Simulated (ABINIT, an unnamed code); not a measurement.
# HgS (P3_221): G0W0 on several meshes in ABINIT

Aim: the GW shift of HgS (P3_221) against the k mesh.

Main program and level: ABINIT 10.8.3; PBE and many-body steps on it, plane waves.

### Step 1. Set-up

The structure is trigonal, space group P3_221 (No. 154). The conventional cell has a = 4.431 Å, b = 4.431 Å, c = 9.746 Å, α = 90.00°, β = 90.00°, γ = 120.00°. Hg has 2 S at 2.39 Å nearest. Nearest to S lie 2 Hg at 2.39 Å. Farther neighbours and most contacts between anions are not listed.

Coordinates:

```cif
data_structure
_symmetry_space_group_name_H-M 'P 1'
_symmetry_Int_Tables_number 1
_cell_length_a 4.4307
_cell_length_b 4.4307
_cell_length_c 9.7456
_cell_angle_alpha 90.000
_cell_angle_beta 90.000
_cell_angle_gamma 120.000
_cell_volume 165.69
loop_
_atom_site_label
_atom_site_type_symbol
_atom_site_fract_x
_atom_site_fract_y
_atom_site_fract_z
_atom_site_occupancy
Hg1 Hg 0.24155 0.00000 0.66667 1
Hg2 Hg 0.75845 0.75845 0.00000 1
Hg3 Hg 0.00000 0.24155 0.33333 1
S4 S 0.54349 0.00000 0.16667 1
S5 S 0.45651 0.45651 0.50000 1
S6 S 0.00000 0.54349 0.83333 1
```

The cell and positions are those that the Materials Project relaxed with its own functionals (PBE, PBE+U or r2SCAN), kept fixed. Spin-orbit coupling is left out unless a step names it.

### Step 2. Empty states on the mesh, 3×3×2 mesh, 360 bands

This step: ABINIT 10.8.3; DFT, PBE, plane waves, norm-conserving pseudopotentials.

The sums over transitions need many empty states on a uniform mesh; this step solves for them.

File run.abi:

```
acell 3*1.0 Angstrom
rprim 
  4.430708136521 0.000000000020 0.000000000000
  -2.215354068278 3.837105802972 0.000000000000
  0.000000000000 0.000000000000 9.745591000000
ntypat 2
znucl 80 16
natom 6
typat 1 1 1 2 2 2
xred 
  0.241550000000 -0.000000000000 0.666666666667
  0.758450000000 0.758450000000 -0.000000000000
  0.000000000000 0.241550000000 0.333333333333
  0.543488000000 -0.000000000000 0.166666666667
  0.456512000000 0.456512000000 0.500000000000
  0.000000000000 0.543488000000 0.833333333333
pp_dirpath "pseudos"
pseudos "Hg.upf, S.upf"
ecut 29
ngkpt 3 3 2
nshiftk 1
shiftk 0 0 0
kptopt 1
chksymbreak 0
iscf -2
irdden 1
istwfk *1
nband 360
nbdbuf 32
tolwfr 1e-09
nstep 60
prtvol 0
indata_prefix "in"
outdata_prefix "out"
tmpdata_prefix "tmp"
```

Launch:

```sh
> OMP_NUM_THREADS=1 mpirun -n 6 abinit run.abi > log
```

Numbers of over 12 decimals in the logs are rounded to 6 here.

Log:

```text
.Version 10.8.3 of ABINIT. v10.8.2 released Aug 2026.

 Symmetries : space group P3_2 2 1 (#154); Bravais hP (primitive hexag.)
[... echo of the input left out ...]
== DATASET  1 ==================================================================
-   mpi_nproc: 6, omp_nthreads: 1 (-1 if OMP is not activated)

--- !DatasetInfo
iteration_state: {dtset: 1, }
dimensions: {natom: 6, nkpt: 6, mband: 360, nsppol: 1, nspinor: 1, nspden: 1, mpw: 8400, }
cutoff_energies: {ecut:  29.0, pawecutdg:  -1.0, }
[...]
3.08514    3.10074    3.10398    3.10398    3.10843    3.11948    3.11952    3.14131
   3.14927    3.14947    3.15694    3.15891    3.16062    3.16685    3.17538    3.17680
 prteigrs : prtvol=0 or 1, do not print more k-points.

== END DATASET(S) ==============================================================
================================================================================

 -outvars: echo values of variables after computation  --------
            nband         360
             nkpt           6
          spgroup         154
 [... the other variables as echoed above ...]

 Calculation completed.
```

It took 5.3 min on 6 MPI ranks of Intel Xeon Platinum 8223CL at 3.00GHz (Skylake/Cascade Lake), shared host; peak memory 0.88 GiB.

This step gave:

```yaml
gap: 1.682 eV
k_of_the_valence_top: 0, 0, 0.5
k_of_the_conduction_bottom: 0, 0, 0
least_direct_gap: 1.694 eV
k_points_computed: 6
lowest_point_of_the_top_converged_band_above_the_valence_top: 77.2643 eV
```

On this mesh the gap is 1.682 eV.

The density comes from a self-consistent run that is not shown.

### Step 3. Screening, 3×3×2 mesh, 157 bands, screening to 114.3 eV

The RPA dielectric matrix is built and inverted for each q.

This step: RPA screening on PBE, plane waves, norm-conserving pseudopotentials.

run.abi, as its differences from that of step 2:

```diff
@@ -24,10 +24,11 @@
 chksymbreak 0
-iscf -2
-irdden 1
 istwfk *1
-nband 360
-nbdbuf 32
-tolwfr 1e-09
-nstep 60
-prtvol 0
+occopt 1
+irdwfk 1
+optdriver 3
+nband 157
+ecuteps 4.2
+inclvkb 2
+awtr 1
+symchi 1
 indata_prefix "in"
```

Launch:

```sh
> OMP_NUM_THREADS=1 mpirun -n 8 abinit run.abi > log
```

Log:

```text
.Version 10.8.3 of ABINIT. v10.8.2 released Aug 2026.

 Symmetries : space group P3_2 2 1 (#154); Bravais hP (primitive hexag.)
[... echo of the input left out ...]
== DATASET  1 ==================================================================
-   mpi_nproc: 8, omp_nthreads: 1 (-1 if OMP is not activated)

--- !DatasetInfo
iteration_state: {dtset: 1, }
dimensions: {natom: 6, nkpt: 6, mband: 157, nsppol: 1, nspinor: 1, nspden: 1, mpw: 8400, }
cutoff_energies: {ecut:  29.0, pawecutdg:  -1.0, }
electrons: {nelect:   7.80000000E+01, charge:   0.00000000E+00, occopt:   1.00000000E+00, tsmear:   1.00000000E-02, }

 SCREENING: Calculation of the susceptibility and dielectric matrices

 Based on a program developped by R.W. Godby, V. Olevano, G. Onida, and L. Reining.
 Incorporated in ABINIT by V. Olevano, G.-M. Rignanese, and M. Torrent.
.Using double precision arithmetic ; gwpc =  8

[... cell and pseudopotentials left out ...]
--------------------------------------------------------------------------------

 ==== K-mesh for the wavefunctions ====
 Number of points in the irreducible wedge :     6
[... list of points left out ...]
 Together with  6 symmetry operations and time-reversal symmetry
 yields    18 points in the full Brillouin Zone.

 ==== Q-mesh for the screening function ====
 Number of points in the irreducible wedge :     6
[... list of points left out ...]
 Together with  6 symmetry operations and time-reversal symmetry
 yields    18 points in the full Brillouin Zone.

 setmesh: FFT mesh size selected  =    30x   30x   72
          total number of points  =        64800

 vcoul_init : cutoff-mode = AUXILIARY_FUNCTION
 q-points for optical limit:   1
     1)      0.000010    0.000020    0.000030

- screening: taking advantage of time-reversal symmetry
- Maximum band index for partially occupied states nbvw = 39
- Remaining bands to be divided among processors   nbcw = 118
- Number of bands treated by each node ~14

 Number of electrons calculated from density =   78.0000; Expected =   78.0000
 average of density, n =  0.069761
 r_s =    1.5070
 omega_plasma =   25.4778 [eV]

 calculating chi0 at frequencies [eV] :
  1    0.000000E+00    0.000000E+00
  2    0.000000E+00    2.547781E+01

--------------------------------------------------------------------------------
  q-point number  1        q = ( 0.000000, 0.000000, 0.000000) [r.l.u.]
--------------------------------------------------------------------------------
[... chi0 elements left out ...]
 For q-point:  0.000010 0.000020 0.000030
  dielectric constant =   6.3295
  dielectric constant without local fields =   7.7796

  Average fulfillment of the sum rule on Im[epsilon] for q-point    1 :     56.80  [%]
[... wings left out ...]
  q-point number  2        q = ( 0.333333, 0.000000, 0.000000) [r.l.u.]
--------------------------------------------------------------------------------
[... chi0 elements left out ...]
  Average fulfillment of the sum rule on Im[epsilon] for q-point    2 :     58.77  [%]

 [... 4 further q-points ...]
```

Wall time 2.6 min (8 MPI ranks); peak memory 4.3 GiB.

This step gave:

| Property | Result |
| --- | --- |
| ε∞ with local fields, on this mesh, along the program's q direction | 6.330 |
| the same without local fields | 7.780 |
| plasma frequency | 25.48 eV |
| plane waves in the screening matrix | 461 |

Local fields lower ε∞ by 19 %. On a Γ-centred mesh this coarse the value itself is usually too large, while a short band sum pulls it down.

### Step 4. 3×3×2

The self-energy is evaluated for the states that the input lists, and the levels follow from it, in one-shot runs by the linearised quasiparticle equation.

This step: G0W0 on PBE, plane waves, norm-conserving pseudopotentials.

run.abi, as its differences from that of step 3:

```diff
@@ -27,8 +27,17 @@
 irdwfk 1
-optdriver 3
+optdriver 4
 nband 157
+gwcalctyp 0
+ecutsigx 29
+symsigma 1
+nkptgw 2
+kptgw 
+  0.0000000000 0.0000000000 0.5000000000
+  0.0000000000 0.0000000000 0.0000000000
+bdgw 
+  38 41
+  38 42
 ecuteps 4.2
-inclvkb 2
-awtr 1
-symchi 1
+irdscr 1
+ppmodel 1
 indata_prefix "in"
```

Log:

```text
.Version 10.8.3 of ABINIT. v10.8.2 released Aug 2026.

 Symmetries : space group P3_2 2 1 (#154); Bravais hP (primitive hexag.)
[... echo of the input left out ...]
== DATASET  1 ==================================================================
-   mpi_nproc: 8, omp_nthreads: 1 (-1 if OMP is not activated)

--- !DatasetInfo
iteration_state: {dtset: 1, }
dimensions: {natom: 6, nkpt: 6, mband: 157, nsppol: 1, nspinor: 1, nspden: 1, mpw: 8400, }
cutoff_energies: {ecut:  29.0, pawecutdg:  -1.0, }
electrons: {nelect:   7.80000000E+01, charge:   0.00000000E+00, occopt:   1.00000000E+00, tsmear:   1.00000000E-02, }

 SIGMA: Calculation of the GW corrections

 Based on a program developped by R.W. Godby, V. Olevano, G. Onida, and L. Reining.
 Incorporated in ABINIT by V. Olevano, G.-M. Rignanese, and M. Torrent.
.Using double precision arithmetic ; gwpc =  8

[... cell and pseudopotentials left out ...]
--------------------------------------------------------------------------------

 ==== K-mesh for the wavefunctions ====
 Number of points in the irreducible wedge :     6
[... list of points left out ...]
 Together with  6 symmetry operations and time-reversal symmetry
 yields    18 points in the full Brillouin Zone.

 ==== Q-mesh for screening function ====
 Number of points in the irreducible wedge :     6
[... list of points left out ...]
 Together with  6 symmetry operations and time-reversal symmetry
 yields    18 points in the full Brillouin Zone.

 vcoul_init : cutoff-mode = AUXILIARY_FUNCTION
 q-points for optical limit:   1
     1)      0.000010    0.000020    0.000030
 setmesh: FFT mesh size selected  =    36x   36x   90
          total number of points  =       116640

 Number of electrons calculated from density =   78.0000; Expected =   78.0000
 average of density, n =  0.069761
 r_s =    1.5070
 omega_plasma =   25.4778 [eV]

 === KS Band Gaps ===
  >>>> For spin  1
   Minimum direct gap =   1.6939 [eV], located at k-point      :   0.0000  0.0000  0.0000
   Fundamental gap    =   1.6820 [eV], Top of valence bands at :   0.0000  0.0000  0.5000
                                       Bottom of conduction at :   0.0000  0.0000  0.0000
 SIGMA fundamental parameters:
 PLASMON POLE MODEL  1
 number of plane-waves for SigmaX                 8355
 number of plane-waves for SigmaC and W            461
 number of plane-waves for wavefunctions          8355
 number of bands                                   157
 number of independent spin polarizations            1
 number of spinorial components                      1
 number of k-points in IBZ                           6
 number of q-points in IBZ                           6
 number of symmetry operations                       6
 number of k-points in BZ                           18
 number of q-points in BZ                           18
 number of frequencies for dSigma/dE                 9
 frequency step for dSigma/dE [eV]                0.25
 number of omega for Sigma on real axis              0
 max omega for Sigma on real axis  [eV]           0.00
 zcut for avoiding poles [eV]                     0.10

 EPSILON^-1 parameters (SCR file):
 dimension of the eps^-1 matrix on file            461
 dimension of the eps^-1 matrix used               461
 number of plane-waves for wavefunctions          8355
 number of bands                                   157
 number of q-points in IBZ                           6
 number of frequencies                               2
 number of real frequencies                          1
 number of imag frequencies                          1

 matrix elements of self-energy operator (all in [eV])

 Perturbative Calculation

--- !SelfEnergy_ee
iteration_state: {dtset: 1, }
kpoint     : [   0.000,    0.000,    0.500, ]
spin       : 1
KS_gap     :    2.460
QP_gap     :    3.574
Delta_QP_KS:    1.114
data: !SigmaeeData |
     Band     E0 <VxcDFT>   SigX SigC(E0)      Z dSigC/dE  Sig(E)    E-E0       E
       38   3.629 -14.222 -17.148   2.623   0.781  -0.280 -14.459  -0.237   3.393
       39   3.629 -14.222 -17.148   2.623   0.781  -0.280 -14.459  -0.237   3.393
       40   6.089 -13.891 -10.136  -2.661   0.803  -0.246 -13.013   0.878   6.967
       41   6.089 -13.891 -10.136  -2.661   0.803  -0.246 -13.013   0.878   6.967

--- !SelfEnergy_ee
iteration_state: {dtset: 1, }
kpoint     : [   0.000,    0.000,    0.000, ]
spin       : 1
KS_gap     :    1.694
QP_gap     :    2.746
Delta_QP_KS:    1.052
data: !SigmaeeData |
     Band     E0 <VxcDFT>   SigX SigC(E0)      Z dSigC/dE  Sig(E)    E-E0       E
       38   3.618 -14.136 -17.051   2.615   0.781  -0.281 -14.370  -0.234   3.384
       39   3.618 -14.136 -17.051   2.615   0.781  -0.281 -14.370  -0.234   3.384
       40   5.311 -14.417 -11.225  -2.174   0.804  -0.244 -13.599   0.818   6.130
       41   7.068 -11.664  -7.638  -3.113   0.813  -0.229 -10.921   0.743   7.810
       42   7.068 -11.664  -7.638  -3.113   0.813  -0.229 -10.921   0.743   7.810

== END DATASET(S) ==============================================================
================================================================================

 -outvars: echo values of variables after computation  --------
           etotal      0.0000000000E+00
            nband         157
             nkpt           6
          spgroup         154
 [... the other variables as echoed above ...]

 Calculation completed.
```

The job ended after 19 s (8 MPI ranks; peak memory 2.6 GiB).

Numbers from this step:

```yaml
g0w0_gap_on_the_points_computed: 2.737 eV
starting_gap_on_the_mesh: 1.682 eV
k_of_the_valence_top: 0, 0, 0.5
k_of_the_conduction_bottom: 0, 0, 0
z_at_the_valence_top: 0.781
z_at_the_conduction_bottom: 0.804
least_direct_g0w0_gap_on_the_computed_points: 2.746 eV
```

The gap on the mesh goes from 1.68 eV to 2.74 eV, a correction of +1.06 eV.

### Step 5. Empty states on the mesh, 3×3×1 mesh, 171 bands

This step: DFT, PBE, plane waves, norm-conserving pseudopotentials.

run.abi, as its differences from that of step 4:

```diff
@@ -19,3 +19,3 @@
 ecut 29
-ngkpt 3 3 2
+ngkpt 3 3 1
 nshiftk 1
@@ -24,20 +24,10 @@
 chksymbreak 0
+iscf -2
+irdden 1
 istwfk *1
-occopt 1
-irdwfk 1
-optdriver 4
-nband 157
-gwcalctyp 0
-ecutsigx 29
-symsigma 1
-nkptgw 2
-kptgw 
-  0.0000000000 0.0000000000 0.5000000000
-  0.0000000000 0.0000000000 0.0000000000
-bdgw 
-  38 41
-  38 42
-ecuteps 4.2
-irdscr 1
-ppmodel 1
+nband 171
+nbdbuf 14
+tolwfr 1e-09
+nstep 60
+prtvol 0
 indata_prefix "in"
```

Launch:

```sh
> OMP_NUM_THREADS=2 mpirun -n 3 abinit run.abi > log
```

Log:

```text
.Version 10.8.3 of ABINIT. v10.8.2 released Aug 2026.

 Symmetries : space group P3_2 2 1 (#154); Bravais hP (primitive hexag.)
[... echo of the input left out ...]
== DATASET  1 ==================================================================
-   mpi_nproc: 3, omp_nthreads: 2 (-1 if OMP is not activated)

--- !DatasetInfo
iteration_state: {dtset: 1, }
dimensions: {natom: 6, nkpt: 3, mband: 171, nsppol: 1, nspinor: 1, nspden: 1, mpw: 8400, }
cutoff_energies: {ecut:  29.0, pawecutdg:  -1.0, }
[...]
1.58929    1.59538    1.61991    1.61991    1.64021    1.64386    1.64386    1.65363
   1.66307    1.66307    1.67162    1.68746    1.68746    1.69712    1.71163    1.71166
   1.72433    1.72442    1.76125
 prteigrs : prtvol=0 or 1, do not print more k-points.

== END DATASET(S) ==============================================================
================================================================================

 -outvars: echo values of variables after computation  --------
            nband         171
             nkpt           3
          spgroup         154
 [... the other variables as echoed above ...]

 Calculation completed.
```

Run time: 65 s. Hardware: 3 MPI ranks; peak memory 0.39 GiB; 5 min of CPU time.

This step gave:

- gap: 1.694 eV
- k of the valence top: 0, 0, 0
- k of the conduction bottom: 0, 0, 0
- least direct gap: 1.694 eV
- k points computed: 3
- lowest point of the top converged band, above the valence top: 41.01 eV

On this mesh the gap is 1.694 eV.

### Step 6. Screening, 3×3×1 mesh, 157 bands, screening to 114.3 eV

This step: RPA screening on PBE, plane waves, norm-conserving pseudopotentials.

run.abi, as its differences from that of step 5:

```diff
@@ -24,10 +24,11 @@
 chksymbreak 0
-iscf -2
-irdden 1
 istwfk *1
-nband 171
-nbdbuf 14
-tolwfr 1e-09
-nstep 60
-prtvol 0
+occopt 1
+irdwfk 1
+optdriver 3
+nband 157
+ecuteps 4.2
+inclvkb 2
+awtr 1
+symchi 1
 indata_prefix "in"
```

Launch:

```sh
> OMP_NUM_THREADS=1 mpirun -n 8 abinit run.abi > log
```

Log:

```text
.Version 10.8.3 of ABINIT. v10.8.2 released Aug 2026.

 Symmetries : space group P3_2 2 1 (#154); Bravais hP (primitive hexag.)
[... echo of the input left out ...]
== DATASET  1 ==================================================================
-   mpi_nproc: 8, omp_nthreads: 1 (-1 if OMP is not activated)

--- !DatasetInfo
iteration_state: {dtset: 1, }
dimensions: {natom: 6, nkpt: 3, mband: 157, nsppol: 1, nspinor: 1, nspden: 1, mpw: 8400, }
cutoff_energies: {ecut:  29.0, pawecutdg:  -1.0, }
electrons: {nelect:   7.80000000E+01, charge:   0.00000000E+00, occopt:   1.00000000E+00, tsmear:   1.00000000E-02, }

 SCREENING: Calculation of the susceptibility and dielectric matrices

 Based on a program developped by R.W. Godby, V. Olevano, G. Onida, and L. Reining.
 Incorporated in ABINIT by V. Olevano, G.-M. Rignanese, and M. Torrent.
.Using double precision arithmetic ; gwpc =  8

[... cell and pseudopotentials left out ...]
--------------------------------------------------------------------------------

 ==== K-mesh for the wavefunctions ====
 Number of points in the irreducible wedge :     3
[... list of points left out ...]
 Together with  6 symmetry operations and time-reversal symmetry
 yields     9 points in the full Brillouin Zone.

 ==== Q-mesh for the screening function ====
 Number of points in the irreducible wedge :     3
[... list of points left out ...]
 Together with  6 symmetry operations and time-reversal symmetry
 yields     9 points in the full Brillouin Zone.

 setmesh: FFT mesh size selected  =    30x   30x   72
          total number of points  =        64800

 vcoul_init : cutoff-mode = AUXILIARY_FUNCTION
 q-points for optical limit:   1
     1)      0.000010    0.000020    0.000030

- screening: taking advantage of time-reversal symmetry
- Maximum band index for partially occupied states nbvw = 39
- Remaining bands to be divided among processors   nbcw = 118
- Number of bands treated by each node ~14

 Number of electrons calculated from density =   78.0000; Expected =   78.0000
 average of density, n =  0.069761
 r_s =    1.5070
 omega_plasma =   25.4778 [eV]

 calculating chi0 at frequencies [eV] :
  1    0.000000E+00    0.000000E+00
  2    0.000000E+00    2.547781E+01

--------------------------------------------------------------------------------
  q-point number  1        q = ( 0.000000, 0.000000, 0.000000) [r.l.u.]
--------------------------------------------------------------------------------
[... chi0 elements left out ...]
 For q-point:  0.000010 0.000020 0.000030
  dielectric constant =   6.4276
  dielectric constant without local fields =   7.8926

  Average fulfillment of the sum rule on Im[epsilon] for q-point    1 :     56.76  [%]
[... wings left out ...]
  q-point number  2        q = ( 0.333333, 0.000000, 0.000000) [r.l.u.]
--------------------------------------------------------------------------------
[... chi0 elements left out ...]
  Average fulfillment of the sum rule on Im[epsilon] for q-point    2 :     58.70  [%]

 [... 1 further q-points ...]
```

Elapsed: 45 s, on 8 MPI ranks; peak memory 2.8 GiB; 5.9 min of CPU time.

This step gave:

```yaml
eps_infinity_with_local_fields_on_this_mesh_along_the_program_s_q_direction: 6.428
the_same_without_local_fields: 7.893
plasma_frequency: 25.48 eV
plane_waves_in_the_screening_matrix: 461
```

(Continued in part 2 of 2.)

[Paths, hosts, dates, memory and timing lines, banners, echoed tables and standing remarks are left out of the program output.]

[Logs are printed without paths, hosts, clocks, repeated set-up lines and the standing remarks that a program may print on its own settings, such as how far it seeks lower states.]

[Runs of the session that timed out or met a known fault of the program may be left out.]

[Hosts, paths, dates, database ids (printed as entryN), source tags and the programs' standing remarks are cut or masked in the printed files.]

[G0W0 gaps are taken among the corrected bands and points alone; a level outside them can change the order at an edge.]

[Where the unnamed code stands beside ABINIT at settings called matched, ABINIT's density can come from a denser mesh and the files from another edition; pairs whose starting gaps differed by over 0.03 eV were left out, so agreement reads better than it is.]
